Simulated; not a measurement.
# What other settings do to the phonons of Li (P6/mmm, 3 atoms in the cell), part 2 of 2

Wanted: the effect of changed and faulty phonon settings on Li (P6/mmm, 3 atoms in the cell).

DFT PBEsol+D4, scalar-relativistic, plane waves, PAW.

So far, highest frequency on the path or at a solved wavevector (cm⁻¹): step 3 (the dispersion) 358.

This is not the structure that Li takes at ambient pressure and room temperature (bcc); it is a model or a phase of other conditions.

### 5. Test: a typed displacement of 0.0005 Å

The change under test: a typed displacement of 0.0005 Å. A short step drowns in force noise and a long one picks up anharmonic terms. Against the base run the input also has finite displacements, to which this key belongs, in place of linear response, in a 2×2×2 supercell.

input.yaml reads:

```yaml
crystal:
  lattice:
    - [4.9149310094, 0.0, 0.0]
    - [-2.4574655047, 4.256455112, 0.0]
    - [0.0, 0.0, 2.8822033485]
  atoms:
    - { symbol: Li, position: [0.0, 0.0, 0.0] }
    - { symbol: Li, position: [0.6666666667, 0.3333333333, 0.5] }
    - { symbol: Li, position: [0.3333333333, 0.6666666667, 0.5] }
kpoints:
  mp_grid: { grid: [10, 10, 16] }
hamiltonian:
  xc: pbesol
  dispersion: d4
scf:
  occupations: { method: methfessel_paxton, width: 0.15 }
output:
  eigenvalues: true
phonons:
  method: fd
  supercell: [2, 2, 2]
  temperatures: { t_max: 1000, t_step: 50 }
  qpath:
    path:
      - [[0.0, 0.0, 0.0], [0.5, 0.0, 0.0], [0.33333333, 0.33333333, 0.0], [0.0, 0.0, 0.0], [0.0, 0.0, 0.5], [0.5, 0.0, 0.5], [0.33333333, 0.33333333, 0.5], [0.0, 0.0, 0.5]]
      - [[0.5, 0.0, 0.5], [0.5, 0.0, 0.0]]
      - [[0.33333333, 0.33333333, 0.5], [0.33333333, 0.33333333, 0.0]]
    npoints: 10
  amplitude: 0.0005
```

Launch:

```sh
$ dft run input.yaml --threads 4 --pin off --max-ram 7168MiB --backend cpu --events-out ev --progress --plain --runs-dir out
```

Numbers of over 12 decimals in the logs are rounded to 6 here.

What it wrote:

```text
[...]
Crystal: 24 atoms, lattice volume = 482.370 Å³
Basis set: ecut = 420 eV, 9403 PW (Γ), exchange–correlation on 144×144×80 points (8 copies of the dense FFT grid, shifted against one another)
Bands: 53, of which v1, the nominal top of the filled ones, is band 36 counted from 1 (35 counted from 0)
Symmetry: 192 space group operations
k-points: 25 of 200
[...]
SCF iter   1: F=—  HF=-4871.935387 eV  |F-HF|=—  |Δ(HF+E_count)|=         —  Δρ=1.73e-8  dr2=1.66e-12  ethr=1.00e-12  ⟨swp⟩=3.0  Hψ=3334  notcnv=0
[...]
SCF iter   2: F=-4871.935387 eV  HF=-4871.935387 eV  |F-HF|=0.00e0  |Δ(HF+E_count)|=  1.82e-12  S|Δr|=    0.00e0  Δρ=1.17e-8  dr2=8.20e-13  ethr=1.00e-12  ⟨swp⟩=3.1  Hψ=3270  notcnv=0
SCF 1 converged in 2 iterations: F = -4871.935387 eV  dr2 = 8.20e-13
[...]
Symmetry: 2 space group operations
k-points: 63 of 200 (time reversal used)
iter 1 solved again at ethr=3.86e-10 eV; its pass at ethr=3.10e-3 eV (dr2=2.78e-7 eV) is discarded
[...]
SCF iter   6: F=-4871.935387 eV  HF=-4871.935387 eV  |F-HF|=9.09e-13  |Δ(HF+E_count)|=  2.73e-12  S|Δr|=    0.00e0  Δρ=6.15e-9  dr2=1.44e-13  ethr=1.00e-12  ⟨swp⟩=4.7  Hψ=9285  notcnv=0
SCF 2 converged in 6 iterations: F = -4871.935387 eV  dr2 = 1.44e-13
[...]
k-points: 65 of 200 (time reversal used)
[...]
SCF iter   6: F=-4871.935387 eV  HF=-4871.935387 eV  |F-HF|=9.09e-13  |Δ(HF+E_count)|=  2.73e-12  S|Δr|=    0.00e0  Δρ=7.61e-9  dr2=1.51e-13  ethr=1.00e-12  ⟨swp⟩=4.6  Hψ=9573  notcnv=0
SCF 3 converged in 6 iterations: F = -4871.935387 eV  dr2 = 1.51e-13
Symmetry: 6 space group operations
k-points: 31 of 200 (time reversal used)
[...]
SCF iter   6: F=-4871.935387 eV  HF=-4871.935387 eV  |F-HF|=9.09e-13  |Δ(HF+E_count)|=  9.09e-13  S|Δr|=    0.00e0  Δρ=6.11e-9  dr2=1.85e-13  ethr=1.00e-12  ⟨swp⟩=3.0  Hψ=4875  notcnv=0
SCF 4 converged in 6 iterations: F = -4871.935387 eV  dr2 = 1.85e-13
SCF converged after 2 iterations
[...]
Free energy (F): -4871.935387 eV
[...]
Internal energy: -4871.930944 eV  (E = F + TS)
E sigma→0 (E₀):  -4871.934276 eV
Entropy (-TS):   -0.004443 eV (-0.185 meV/atom)
Fermi energy:    1.066893 eV
[...]
--- Band table (eV; the first three rows and the last of 25) ---
  k-point 0: bands = [... 32 lower, 1.1514, 1.1514, 1.1514, 1.1765, 1.6476, 1.6476, 1.6476, 1.7722, ... 13 higher]
  k-point 1: bands = [... 32 lower, 1.2206, 1.2206, 1.2206, 1.3974, 1.3974, 1.3974, 1.4438, 1.4438, ... 13 higher]
  k-point 2: bands = [... 32 lower, 0.8774, 0.8774, 0.8774, 0.8877, 0.8877, 0.8877, 1.4280, 1.4280, ... 13 higher]
  k-point 24: bands = [... 32 lower, 0.5785, 0.5785, 0.6473, 0.6473, 1.4778, 1.4778, 1.5772, 1.5772, ... 13 higher]
--- Phonons: 3 displaced members + reference (amplitude 0.0005 Å, Σ member SCF iterations 18) ---
  symmetry images taken by strict's conditions (phonons.symmetry_images: auto; settled by no image being taken that strict refuses)
  ASR residual: 2.757e-5 → 0.000e0 eV/Å²; symmetrization residual: 1.126e-5 eV/Å²
[...]
largest component of a force at the reference: 3.7e-19 eV/Å
  ASR residual per site (eV/Å²): 2.76e-5 2.28e-5 2.28e-5
  Γ frequencies (cm⁻¹): -100.62 0.00 0.00 0.00 170.11 272.47 272.47 308.85 308.85
[...]
```

It took 2.1 min on 4 threads of Arm Neoverse N1, shared host; peak memory 1.9 GiB.

This step gave:

| Item | Value |
| --- | --- |
| atoms in the supercell | 24 |
| sum-rule residual before enforcement | 2.76e-5 eV/Å² |

Patterns of degenerate modes are one choice out of their space. Modes at Γ (negative means imaginary):

```csv
mode,frequency (cm⁻¹),symmetry
1,-100.6,B1g
2,0.0,acoustic
3,0.0,acoustic
4,0.0,acoustic
5,170.1,A2u
6,272.5,E1u
7,272.5,E1u
8,308.9,E2g
9,308.9,E2g
```

With finite displacements and a typed displacement of 0.0005 Å in place of linear response, the modes at Γ move by less than 0.1 cm⁻¹.

### 6. Test: coarser exchange-correlation grid

The change under test: coarser exchange-correlation grid. A coarse grid for exchange and correlation breaks translation symmetry slightly, which shows in the acoustic modes. Against the base run the input also has a 2×2×2 q mesh.

Changes to input.yaml since step 5:

```diff
@@ -19,4 +19,4 @@
 phonons:
-  method: fd
-  supercell: [2, 2, 2]
+  method: dfpt
+  qmesh: [2, 2, 2]
   temperatures: { t_max: 1000, t_step: 50 }
@@ -28,2 +28,3 @@
     npoints: 10
-  amplitude: 0.0005
+basis:
+  xc_grid: 1
```

What it wrote:

```text
Engine: dft, aarch64-unknown-linux-gnu
Pseudopotentials: kind: paw
Pseudopotential: Li, paw, valence charge 3, recommended cutoff 420 eV (normal), Li.paw
Functional definition: PBEsol
  exchange = pbesol_x
  correlation = pbesol_c
Crystal: 3 atoms, lattice volume = 60.296 Å³
Basis set: ecut = 420 eV, 1155 PW (Γ)
Bands: 9, of which v1, the nominal top of the filled ones, is band 5 counted from 1 (4 counted from 0)
Symmetry: 24 space group operations
k-points: 126 of 1600
Non-local potential: Li, projectors of the file, l = 0: 3, l = 1: 2, l = 2: 1
PAW form: soft (Blöchl's): semilocal exchange-correlation on the pseudo side does not see the compensation charge
PAW one-centre angular grid: Li, 110 points (default); XC on 64 Gauss nodes
Initial density: superposition of atomic densities (neutral atoms: chi_scale 0, normalization atom), corrected by the library's trained network
Initial wavefunctions: pseudopotential atomic-orbital guess
Functional: x = pbesol(κ = 0.804, μ = 0.123457), c = pbesol(β = 0.046)
SCF iter   1: F=—  HF=-608.994206 eV  |F-HF|=—  |Δ(HF+E_count)|=         —  Δρ=1.77e-3  dr2=1.84e-3  ethr=1.77e-3  ⟨swp⟩=4.0  Hψ=6585  notcnv=0
preconditioner: auto → none  [metal: Δε(μ)=0.034 eV  Ē_g=5.231 eV  σ=0.150 eV  W_gap=0.19  n_scr=6 (ndim 8)  ℏωp=8.3 eV  f_vac=0.000  D(μ)=1.56/eV (n_scr^D=6)  sad-step TF]
SCF iter   2: F=—  HF=-608.992375 eV  |F-HF|=—  |Δ(HF+E_count)|=   1.83e-3  S|Δr|=    0.00e0  Δρ=9.38e-4  dr2=7.82e-4  ethr=2.05e-5  ⟨swp⟩=2.0  Hψ=2527  notcnv=0
SCF iter   3: F=—  HF=-608.991922 eV  |F-HF|=—  |Δ(HF+E_count)|=   4.54e-4  S|Δr|=    0.00e0  Δρ=8.17e-5  dr2=7.95e-6  ethr=8.68e-6  ⟨swp⟩=2.2  Hψ=1655  notcnv=0
SCF iter   4: F=—  HF=-608.991920 eV  |F-HF|=—  |Δ(HF+E_count)|=   1.77e-6  S|Δr|=    0.00e0  Δρ=2.60e-5  dr2=6.46e-7  ethr=8.83e-8  ⟨swp⟩=1.9  Hψ=1298  notcnv=0
SCF iter   5: F=—  HF=-608.991921 eV  |F-HF|=—  |Δ(HF+E_count)|=   7.71e-7  S|Δr|=    0.00e0  Δρ=3.83e-6  dr2=1.30e-8  ethr=7.18e-9  ⟨swp⟩=1.0  Hψ=1095  notcnv=0
SCF iter   6: F=—  HF=-608.991921 eV  |F-HF|=—  |Δ(HF+E_count)|=   2.19e-9  S|Δr|=    0.00e0  Δρ=3.00e-7  dr2=7.15e-11  ethr=1.44e-10  ⟨swp⟩=1.1  Hψ=1106  notcnv=0
SCF iter   7: F=-608.991921 eV  HF=-608.991921 eV  |F-HF|=0.00e0  |Δ(HF+E_count)|=  3.79e-11  S|Δr|=    0.00e0  Δρ=1.53e-8  dr2=1.50e-13  ethr=1.00e-12  ⟨swp⟩=4.8  Hψ=3841  notcnv=0
SCF 1 converged in 7 iterations: F = -608.991921 eV  dr2 = 1.50e-13
[...]
phonons: the bands overlap, so this run is a metal and interpolates without the dipole-dipole term. If the crystal is really an insulator or semiconductor, its LO-TO splitting is missing
NSCF: frozen V_eff on 126 k-points
NSCF: frozen V_eff on 279 k-points
DFPT response loops at q = (0, 0, 0) (fractional): preconditioner auto → Kerker (q_TF=auto, 1.987 Å⁻¹) (partly filled bands, converged f_vac=0.000); β = 1.00, the filter's whole step (`scf.mixing.beta` (0.50) is not read by the response loops under this deck's `scf.mixing.preconditioner`; to damp them name `kerker` or `kerker_dos`, under which they read `scf.mixing.beta`, and type it under 1.00, their step now; both keys bind the ground state too); Broyden in place of MSR1
NSCF: frozen V_eff on 558 k-points
DFPT response loops at q = (0, 0, -0.5) (fractional): mixed as the last ones told, above
NSCF: frozen V_eff on 558 k-points
DFPT response loops at q = (0, -0.5, 0) (fractional): mixed as the last ones told, above
NSCF: frozen V_eff on 558 k-points
DFPT response loops at q = (0, -0.5, -0.5) (fractional): mixed as the last ones told, above
```

Run time: 1.9 min. Hardware: 4 threads; peak memory 0.68 GiB.

The run was cut off at the time limit after its SCF cycle had converged; no result of it is taken.

The program's message: “Warning: RAYON”

### 7. Test: response accuracy high

The change under test: response accuracy high. The key sets when the response loops end. Against the base run the input also has a 2×2×2 q mesh.

Changes to input.yaml since step 6:

```diff
@@ -28,3 +28,2 @@
     npoints: 10
-basis:
-  xc_grid: 1
+  response_accuracy: high
```

What it wrote:

```text
[...]
Crystal: 3 atoms, lattice volume = 60.296 Å³
Basis set: ecut = 420 eV, 1155 PW (Γ), exchange–correlation on 72×72×40 points (8 copies of the dense FFT grid, shifted against one another)
Bands: 9, of which v1, the nominal top of the filled ones, is band 5 counted from 1 (4 counted from 0)
Symmetry: 24 space group operations
k-points: 126 of 1600
[...]
SCF iter   1: F=—  HF=-608.994209 eV  |F-HF|=—  |Δ(HF+E_count)|=         —  Δρ=1.77e-3  dr2=1.84e-3  ethr=1.77e-3  ⟨swp⟩=4.0  Hψ=6589  notcnv=0
[...]
SCF iter   7: F=-608.991923 eV  HF=-608.991923 eV  |F-HF|=2.27e-13  |Δ(HF+E_count)|=  3.75e-11  S|Δr|=    0.00e0  Δρ=1.53e-8  dr2=1.50e-13  ethr=1.00e-12  ⟨swp⟩=4.8  Hψ=3841  notcnv=0
SCF 1 converged in 7 iterations: F = -608.991923 eV  dr2 = 1.50e-13
[...]
SCF converged after 7 iterations
[...]
Free energy (F): -608.991923 eV
[...]
Internal energy: -608.991368 eV  (E = F + TS)
E sigma→0 (E₀):  -608.991785 eV
Entropy (-TS):   -0.000555 eV (-0.185 meV/atom)
Fermi energy:    1.066893 eV
[...]
--- Band table (eV; the first three rows and the last of 126) ---
[...]
ASR residual: 3.803e-6 → 0.000e0 eV/Å²; symmetrization residual: 9.586e-10 eV/Å²
[...]
ASR residual per site (eV/Å²): 3.80e-6 1.29e-6 1.29e-6
  Γ frequencies (cm⁻¹): -100.62 0.00 0.00 0.00 170.11 272.47 272.47 308.85 308.85
--- Phonons (arbitrary-q DFPT): 4 irreducible q on the 2×2×2 mesh ---
[...]
interpolated dispersion: 93 rows × 9 modes
[...]
```

The job ended after 1.8 min (4 threads; peak memory 0.64 GiB; 6.5 min of CPU time).

Numbers from this step:

```
sum-rule residual before enforcement : 3.80e-6 eV/Å²
```

Frequencies (cm⁻¹) solved at each irreducible wavevector; negative means imaginary. Frequencies by wavevector, by row:

| q in reciprocal lattice units | star | mode 1 | mode 2 | mode 3 | mode 4 | mode 5 | mode 6 | mode 7 | mode 8 | mode 9 |
| --- | --- | --- | --- | --- | --- | --- | --- | --- | --- | --- |
| 0 0 0 | 1 | -100.6 | 0 | 0 | 0 | 170.1 | 272.5 | 272.5 | 308.9 | 308.9 |
| 0 0 -0.5 | 1 | 146 | 146 | 232.7 | 232.7 | 303.6 | 332.6 | 332.6 | 339.9 | 345.2 |
| 0 -0.5 0 | 3 | -64.7 | 57.9 | 141.9 | 159.8 | 164 | 190.8 | 231.1 | 263.4 | 329.8 |
| 0 -0.5 -0.5 | 3 | 74.6 | 151.4 | 176.5 | 207.2 | 236.4 | 313.6 | 314.2 | 324.2 | 346 |

Patterns of degenerate modes are one choice out of their space. Modes at Γ (negative means imaginary):

```csv
mode,frequency (cm⁻¹),symmetry
1,-100.6,B1g
2,0.0,acoustic
3,0.0,acoustic
4,0.0,acoustic
5,170.1,A2u
6,272.5,E1u
7,272.5,E1u
8,308.9,E2g
9,308.9,E2g
```

With response accuracy high the modes at Γ move by less than 0.1 cm⁻¹.

### 8. Results

```yaml
highest_optical_mode_at_the_zone_centre_no_lo_to_term_base: 309 cm⁻¹
lowest_optical_zone_centre_mode_base: -101 cm⁻¹
highest_optical_mode_at_the_zone_centre_no_lo_to_term_a_typed_displacement_of_0p0005_a: 309 cm⁻¹
lowest_optical_zone_centre_mode_a_typed_displacement_of_0p0005_a: -101 cm⁻¹
highest_optical_mode_at_the_zone_centre_no_lo_to_term_response_accuracy_high: 309 cm⁻¹
lowest_optical_zone_centre_mode_response_accuracy_high: -101 cm⁻¹
```

What this shows: With a larger cell the run was stopped at its time limit after 114 s, which says nothing on the setting. With finite displacements and a typed displacement of 0.0005 Å in place of linear response, the modes at Γ move by less than 0.1 cm⁻¹. With coarser exchange-correlation grid the run was stopped at its time limit after 114 s, which says nothing on the setting. With response accuracy high the modes at Γ move by less than 0.1 cm⁻¹. The base run itself has imaginary modes: it ran to its end, but the structure is not a minimum. With no gap, or one that is small against the smearing, the frequencies hang on the k mesh and the smearing, most of all near Kohn anomalies. In the phonons the program treats the change of the C6 weights of the dispersion term with coordination only in part. These are harmonic frequencies at zero temperature: anharmonic shifts, linewidths and thermal expansion are left out.

[Logs are printed without paths, hosts, clocks, repeated set-up lines and the standing remarks that a program may print on its own settings, such as how far it seeks lower states.]

[Hosts, paths, dates, database ids (printed as entryN), source tags and the programs' standing remarks are cut or masked in the printed files.]
